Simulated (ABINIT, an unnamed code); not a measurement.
Computed results, one entry a study.

SnSe2 (P-3m1): zone-centre phonons. It takes space group P-3m1 (No. 164, trigonal). The conventional cell has a = 3.793 Å, b = 3.793 Å, c = 5.888 Å, α = 90.00°, β = 90.00°, γ = 120.00°. Sn has 6 Se at 2.69 Å nearest. Nearest to Se lie 3 Sn at 2.69 Å. Farther neighbours and most contacts between anions are not listed. The calculation used DFT LDA, scalar-relativistic, plane waves, HGH norm-conserving pseudopotentials in ABINIT 10.8.3, with cutoff 20 Ha, 9×9×6 k-mesh, nonlocal form spherical harmonics, Gaussian occupations, smearing width 0.001 Ha, q point (0, 0, 0), tolvrs 1.00e-10 in one of its runs. The space group after relaxation is P-3m1, the volume per atom is 24.5 Å³ and the gap on the k-mesh is 0.204 eV. The highest optical zone-centre mode (no LO-TO term) is 241.6 cm⁻¹, the lowest optical zone-centre mode is 126.4 cm⁻¹ and the imaginary optical modes at the zone centre (no q mesh in this session) are none. At the LDA level the optical modes of SnSe2 (P-3m1) at the zone centre run from 126 to 242 cm⁻¹. The base run prints -1.2 GPa, mostly the error of a finite basis; the relaxation, with a smoothed cutoff, had brought the cell to rest. The program's warnings: Pseudopotential file pspxc: 1, not equal TO input ixc: 7 
. A gap of 0.20 eV stands on the final mesh although smearing was kept, so ε∞, Born charges and the LO-TO term are missing. These are harmonic frequencies at zero temperature: anharmonic shifts and linewidths and thermal expansion are left out. The HGH files keep few electrons and have no core correction, which is cheap but rough for Sn.

Wall times in the study that this comes from, which may hold more runs than are used here (LDA, SnSe2, 3 atoms), on shared hosts:

| program | run | k-mesh | cutoff | hardware | wall time |
| --- | --- | --- | --- | --- | --- |
| unnamed code | SCF | 6×6×4 | 1170.1 eV | 2 threads of AMD EPYC 9R45 (Zen 5) | 2.5 s |
| unnamed code | cell relaxation | 6×6×4 | 1170.1 eV | 2 threads of AMD EPYC 9R45 (Zen 5) | 21 s |
| unnamed code | cell relaxation | 9×9×6 | 1170.1 eV | 2 threads of AMD EPYC 9R45 (Zen 5) | 25 s |

Each time is that of one step. Some steps read the files of earlier runs, which need not all be listed here.

[Hosts, paths, dates, database ids (printed as entryN), source tags and the programs' standing remarks are cut or masked in the printed files.]
